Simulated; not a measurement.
Computed results, one entry a study.

**How HfN (Fm-3m) expands on warming**

The structure is cubic, space group Fm-3m (No. 225). Conventional cell: a = 4.468 Å, b = 4.468 Å, c = 4.468 Å, α = 90.00°, β = 90.00°, γ = 90.00°. Hf has 6 N at 2.23 Å nearest. Nearest to N lie 6 Hf at 2.23 Å. Farther neighbours and most contacts between anions are not listed.

```yaml
method: DFT LDA, scalar-relativistic, plane waves, PAW; PAW set soft_1
program: unnamed code
settings_of_one_run: cutoff 487.2 eV, 16×16×16 k-mesh, Methfessel-Paxton occupations, smearing width 0.2 eV, search for lower states off, highest temperature 1200 K, 4×4×4 q-mesh, PAW set soft 1
cost: 5 runs, 25 min in all on 8 threads of Arm Neoverse V2, shared host (the runs of this entry)
notes: The database entry behind the starting cell differs from later determinations by our own check (about 0.3 % short). This run has no spin polarisation although its electron count is odd. The program’s warnings: thermal expansion settings. The cell has an odd number of electrons and the run has no spin polarisation, so it is forced to be a metal; the real compound may order or distort.
settings_of_these_figures: LDA, 487.2 eV, k 16×16×16, q 4×4×4
volume_expansion_coefficient_at_298_k: 18.25 1e-6/K
c_p_at_298_k: 20.00 J/mol-atom/K
entropy_at_298_k: 22.33 J/mol-atom/K
isothermal_bulk_modulus_at_298_k: 290.4 GPa
grueneisen_parameter_at_298_k: 1.812
volume_at_298_k: 11.24 Å³/atom
principal_linear_expansion_coefficients_at_298_k: 6.084, 6.084, 6.084 1e-6/K
```

Near room temperature HfN expands by 18.3 × 10⁻⁶/K in volume by LDA, with C_P = 20.0 J/(mol K) per mole of atoms and B_T = 290 GPa. C_P at room temperature is 80 % of the classical 3R an atom, so the stiffest modes are still partly frozen out. In this metal the study includes the electrons' free energy, which adds a term that grows with temperature, so the heat capacities need not level off at 3R.

[Logs are printed without paths, hosts, clocks, repeated set-up lines and the standing remarks that a program may print on its own settings, such as how far it seeks lower states.]

[Hosts, paths, dates, database ids (printed as entryN), source tags and the programs' standing remarks are cut or masked in the printed files.]

[A step with changed settings may run another functional than the one named; its input shows which.]
